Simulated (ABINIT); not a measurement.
# Electronic dielectric constant and effective electron number of La₂O₃ from a coarse absorption table, field along z

## Problem

The electronic dielectric constant of a transparent oxide sets its refractive index well below the absorption edge. An absorption spectrum, however, always stops at some photon energy. Anyone who uses it needs to know how much of the dielectric constant it already contains, and how much may still lie beyond its end.

The crystal here is A-type La₂O₃, space group P-3m1, with the electric field along the threefold axis z. Only the electrons respond; the lattice is held fixed.

| quantity | symbol | value | unit | origin |
| --- | --- | --- | --- | --- |
| volume of the cell | $V$ | 81.78 | Å³ | from the cell |
| valence electrons in the cell: 2 La × 3 + 3 O × 6 | $N$ | 24 | – | counted from the periodic table |
| origin of the cell | $\text{cell}$ | relaxed in a database (semilocal DFT) | – | structure |
| k-point mesh of the calculation | $\mathbf{k}$ | 9×9×5 | – | setting of the run |
| Lorentzian broadening of the spectrum | $\eta$ | 0.05 | eV | setting of the run |
| width of the energy bins | $\Delta E$ | 1 | eV | chosen condition |
| upper end of the table | $E_{\max}$ | 15 | eV | chosen condition |
| wavelength | $\lambda$ | 1064 | nm | chosen condition |

Constants: $\hbar^2/2m_0$ = 3.81 eV Å²; $e^2/4\pi\varepsilon_0$ = 14.4 eV Å; $hc$ = 1239.8 eV nm.

The absorption ε₂ was computed with density-functional theory (PBE) for independent particles, without local fields. It is averaged over bins 1 eV wide. The last two columns hold the integrands needed below, evaluated at the centre E of each bin.

mean of ε₂ in each bin, with the two integrands at the bin's centre (computed: ABINIT 10.8.3, DFT, PBE, plane waves with norm-conserving potentials (PseudoDojo), scalar-relativistic, independent-particle linear optical response without local fields):

| E (eV) | mean ε₂ | ε₂/E (1/eV) | E·ε₂ (eV) |
| --- | --- | --- | --- |
| 2.5 | 0.0271 | 0.0108 | 0.0678 |
| 3.5 | 0.0823 | 0.0235 | 0.288 |
| 4.5 | 1.80 | 0.400 | 8.10 |
| 5.5 | 5.79 | 1.05 | 31.8 |
| 6.5 | 5.66 | 0.871 | 36.8 |
| 7.5 | 5.81 | 0.775 | 43.6 |
| 8.5 | 4.58 | 0.539 | 38.9 |
| 9.5 | 6.15 | 0.647 | 58.4 |
| 10.5 | 2.63 | 0.250 | 27.6 |
| 11.5 | 1.05 | 0.0913 | 12.1 |
| 12.5 | 0.532 | 0.0426 | 6.65 |
| 13.5 | 0.360 | 0.0267 | 4.86 |
| 14.5 | 0.711 | 0.0490 | 10.3 |

(a) Relate the static dielectric constant and the number of responding electrons to integrals over ε₂.

(b) Evaluate both from the table.

(c) Find the most that the remaining valence electrons can add from above 15 eV, and give an estimate of the full dielectric constant.

(d) Find the refractive index at 1064 nm.

## Causality and the free-electron limit

The polarization cannot precede the field, so ε(ω) − 1 is analytic in the upper half of the complex frequency plane. An insulator has no pole at ω = 0, and ε₂ is odd in ω. Cauchy's theorem then gives the Kramers-Kronig relation

$$\varepsilon_1(\omega)-1=\frac{2}{\pi}\,P\!\int_0^\infty\frac{\omega'\varepsilon_2(\omega')}{\omega'^2-\omega^2}\,d\omega'.$$

At ω = 0 the weight of ε₂ is 1/ω′, which favours low-energy transitions.

Far above all transitions the electrons move as if free, and $\varepsilon_1\to1-\omega_p^2/\omega^2$. In the same limit the integral becomes $-(2/\pi\omega^2)\int\omega'\varepsilon_2\,d\omega'$. Equating the two gives the f-sum rule, written here with photon energies:

$$\frac{2}{\pi}\int_0^\infty E\,\varepsilon_2\,dE=(\hbar\omega_p)^2,\qquad(\hbar\omega_p)^2=8\pi n\,\frac{e^2}{4\pi\varepsilon_0}\,\frac{\hbar^2}{2m_0}.$$

Cut off at $E_{\max}$, the left side defines an effective electron number:

$$N_{\mathrm{eff}}=N\,\frac{(2/\pi)\int_0^{E_{\max}}E\,\varepsilon_2\,dE}{(\hbar\omega_p)^2}.$$

It measures oscillator strength in units of one free electron and is not a head count of excited electrons.

Two approximations enter. The integrals become sums over bins, and only the N = 24 valence electrons are taken to share the strength.

## Plasma energy of the valence electrons

The density is

$$n=\frac{N}{V}=\frac{24}{81.78\ \text{Å}^3}=0.2935\ \text{Å}^{-3},$$

and the plasma energy follows as

$$\hbar\omega_p=\sqrt{8\pi\times0.2935\ \text{Å}^{-3}\times14.4\ \text{eV Å}\times3.81\ \text{eV Å}^2}=20.12\ \text{eV}.$$

The lengths cancel and leave the root of eV², as they should.

## What the table contains

The sums are formed from the column of mean ε₂ and the bin centres, without rounding the individual terms. Adding the printed integrands instead can change the last digits slightly. The column ε₂/E adds up to 4.779 eV⁻¹, so that

$$\varepsilon_{\mathrm{table}}=1+\frac{2}{\pi}\times4.779\ \text{eV}^{-1}\times1\ \text{eV}=4.042.$$

The column Eε₂ adds up to 279.5 eV, and

$$N_{\mathrm{eff}}=24\times\frac{(2/\pi)\times279.5\ \text{eV}\times1\ \text{eV}}{(20.12\ \text{eV})^2}=10.5.$$

Less than half of the valence strength has appeared by 15 eV. In the ionic picture the oxygen 2p bands alone hold 18 electrons, so even their strength is not used up.

## What can lie above 15 eV

The unspent strength is $(\hbar\omega_p)^2(1-N_{\mathrm{eff}}/N)$. Its contribution to ε₁(0) carries a further factor 1/E², which is largest at the lower limit. Hence

$$\delta\varepsilon\le\frac{(\hbar\omega_p)^2(1-N_{\mathrm{eff}}/N)}{E_{\max}^2}=\frac{(20.12\ \text{eV})^2\,(1-10.5/24)}{(15\ \text{eV})^2}=1.01.$$

The mean transition energy of the table shows why more than half of the strength adds so little:

$$\bar E=\sqrt{\frac{\sum E\varepsilon_2}{\sum\varepsilon_2/E}}=\sqrt{\frac{279.5\ \text{eV}}{4.779\ \text{eV}^{-1}}}=7.65\ \text{eV}.$$

At 15 eV, about twice this energy, a given strength counts only about a quarter as much.

If only the counted electrons respond, the dielectric constant therefore lies between roughly 4.0 and 5.1. Taking half of the bound is a guess, equivalent to placing all the missing strength at $\sqrt2\,E_{\max}$, about 21 eV:

$$\varepsilon_\infty^{\mathrm{est}}=4.042+\frac{1.01}{2}=4.547.$$

## Refractive index at 1064 nm

The photon energy is

$$E_0=\frac{hc}{\lambda}=\frac{1239.8\ \text{eV nm}}{1064\ \text{nm}}=1.165\ \text{eV}.$$

This lies below the first bin, so the principal value needs no special care. Each Eε₂ is divided by $E^2-E_0^2$, and the quotients add up to 4.936 eV⁻¹. The part above 15 eV hardly disperses at so low a photon energy and keeps its static value:

$$n(\lambda)=\sqrt{1+\frac{2}{\pi}\times4.936\ \text{eV}^{-1}\times1\ \text{eV}+\frac{1.01}{2}}=2.156.$$

## The missing strength and the lanthanum p shell

| quantity | this estimate | held against | unit | estimate less reference |
| --- | --- | --- | --- | --- |
| dielectric constant, table plus half the bound, against the program's sum over transitions (independent particles, no local fields) | 4.547 | 4.692 (a) | – | −0.15 (−3.1 %) |
| dielectric constant from the table alone | 4.042 | 4.692 (a) | – | −0.650 (−13.9 %) |
| refractive index, against the root of the program's ε₁ at that photon energy | 2.156 | 2.189 (a) | – | −0.033 (−1.5 %) |

(a) Full calculation: ABINIT 10.8.3, DFT, PBE, plane waves with norm-conserving potentials (PseudoDojo), scalar-relativistic, independent-particle linear optical response without local fields.

The reference is the program's own sum over transitions, from the same calculation as the table. The comparison therefore tests the coarse sum and the treatment of the high energies, not the physics of the spectrum.

The table alone falls short by 0.650. The bins are not to blame: for a smooth spectrum, replacing 1/E by its value at the bin centre changes ε by no more than about 0.01. The weak broadening tail below 2 eV, left out of the table, is worth about as much. Nearly all of the shortfall must come from transitions above 15 eV, which thus supply about 0.65 in the program's sum. Half of the bound supplies only about 0.5, and this explains the remaining miss of −0.15. The agreement within about 3 % owes much to that guess. The index misses by half the relative amount because it is a square root, so it is no independent success.

Two causes would make the guess too low. The absorption rises again in the last bin, from 0.360 to 0.711, which suggests that strength continues just above 15 eV, where it counts most. The other is the outermost core p shell of lanthanum, which begins to absorb near the end of the table or not far above it. Its 12 electrons per cell are missing from N, although the valence electrons have only 13.5 units of strength left. Including them would nearly double the bound. The full calculation includes this shell among its filled bands, so its transitions do enter the reference. The value 1.01 is therefore a limit only if the 24 counted electrons carry all the strength, and not a strict limit for the crystal. The reference itself is slightly low, because its sum ends with the highest computed band.

For a real crystal the spectrum is the larger doubt. PBE places the transitions of a wide-gap oxide too low, by roughly 2 eV. At fixed dipole matrix elements a transition contributes to ε₁(0) as 1/E, so raising a mean energy of 7.65 eV by that amount would remove roughly a fifth of ε − 1. Electron-hole attraction, also absent from the spectrum, acts the other way and gives part of this back. The hand calculation thus reproduces the computed dielectric constant far more closely than it can vouch for a measured one.

Wall times in the study that this comes from, which may hold more runs than are used here (ABINIT, PBE, La2O3, 5 atoms, k-mesh 9×9×5, cutoff 90 Ry), on shared hosts:

| run | hardware | wall time |
| --- | --- | --- |
| SCF | 4 MPI ranks of Arm Neoverse V2 | 5.5 min |
| optical spectrum | 4 threads of Arm Neoverse V2 | 1 s |

Each time is that of one step. Some steps read the files of earlier runs, which need not all be listed here.

[Starting structures of one or more of these runs were taken from the Materials Project.]
